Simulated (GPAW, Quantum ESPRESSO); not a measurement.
CdCl2 (R-3m), Cl K edge of atom 2, with 3 Cd at 2.66 Å (pyramidal, site symmetry 3m). Method: Quantum ESPRESSO XSpectra, LDA, full core hole (charged cell), 12-atom cell with 7.3 Å between holes, 4×4×4 k points, dipole transitions, Lorentzian half width 0.32 eV up to 4 eV, rising linearly to 2.5 eV at 25 eV (counted from xe0, 1.3 eV below the zero used here).

```
Cd Cl
1.0
     1.92500    1.11140    5.82000
    -1.92500    1.11140    5.82000
     0.00000   -2.22280    5.82000
Cd Cl
1 2
Direct
  0.00000 0.00000 0.00000
  0.75000 0.75000 0.75000
  0.25000 0.25000 0.25000
```

Energy from the lowest empty level; a common scale on which the isotropic spectrum has a mean of 1 over the first 20 eV.

```tsv
E (eV)	curve 1	curve 2
-2.00	0.05	0.04
-1.25	0.07	0.06
-0.50	0.11	0.11
0.25	0.28	0.35
1.00	1.17	1.21
1.75	2.06	0.87
2.50	0.44	0.27
3.25	0.36	0.40
4.00	0.71	0.87
4.75	1.20	0.99
5.50	1.67	1.00
6.25	1.73	1.30
7.00	1.44	1.82
7.75	1.02	1.59
8.50	0.75	1.06
9.25	0.67	0.84
10.00	0.62	0.76
10.75	0.63	0.75
11.50	0.68	0.76
12.25	0.75	0.75
13.00	0.83	0.77
13.75	0.91	0.82
14.50	1.01	0.88
15.25	1.11	0.98
16.00	1.20	1.09
16.75	1.26	1.19
17.50	1.25	1.24
18.25	1.21	1.24
19.00	1.16	1.20
19.75	1.12	1.16
20.50	1.10	1.13
21.25	1.10	1.12
22.00	1.09	1.12
22.75	1.10	1.11
23.50	1.11	1.11
24.25	1.13	1.10
25.00	1.16	1.11
25.75	1.19	1.11
26.50	1.22	1.13
27.25	1.25	1.15
28.00	1.26	1.17
28.75	1.26	1.20
29.50	1.24	1.22
30.25	1.21	1.24
31.00	1.17	1.24
31.75	1.14	1.23
```

The database entry behind the starting cell has ideal inner coordinates that were not refined, so it need not match the best structure at ambient conditions.

The curves are for the electric vector along different Cartesian axes of the cell as given, averaged over the symmetry-equivalent atoms. Which is which?

Curve 1: along x (⊥ c) (the other in-plane axis gives the same curve within 3 %), main maxima 1.5 eV (2.51), 5.9 eV (1.81) and 17.0 eV (1.26). Curve 2: along z (c), main maxima 1.4 eV (1.60), 7.2 eV (1.86) and 17.9 eV (1.25). A K edge sees empty p states on the absorber. Each direction probes the empty orbitals that point along it. The structure is a published determination, not relaxed.

Wall times of the underlying runs (LDA, CdCl2, cutoff 51 Ry), on shared hosts:

| program | run | atoms | k-mesh | core hole | hardware | wall time |
| --- | --- | --- | --- | --- | --- | --- |
| Quantum ESPRESSO's pw.x | SCF | 3 | 8×8×8 | – | 8 MPI ranks of Arm Neoverse V2 | 24 s |
| Quantum ESPRESSO's pw.x | SCF | 12 | 3×3×3 | FCH | 8 MPI ranks of Arm Neoverse V2 | 26 s |
| Quantum ESPRESSO's xspectra.x | a stored spectrum broadened anew | 12 | 4×4×4 | FCH | 1 thread of Arm Neoverse V2 | 2.3 s |

Each time is that of one step. Some steps read the files of earlier runs, which need not all be listed here.

[Banner, clock and machine lines of the logs are left out without a mark of their own.]

[Logs are printed without paths, hosts, clocks, repeated set-up lines and the standing remarks that a program may print on its own settings, such as how far it seeks lower states.]

[Hosts, paths, dates, database ids (printed as entryN), source tags and the programs' standing remarks are cut or masked in the printed files.]

[Lists of maxima count a maximum above −3 eV only where it reaches 4 % of the highest in the window and stands out from its surroundings by 2 % of it (1.5 % where it reaches 55 %); shoulders and weaker maxima are passed over, and of the rest the first, up to two pre-edge ones and the few strongest are named.]

[This study's Quantum ESPRESSO runs used version 7.5.]
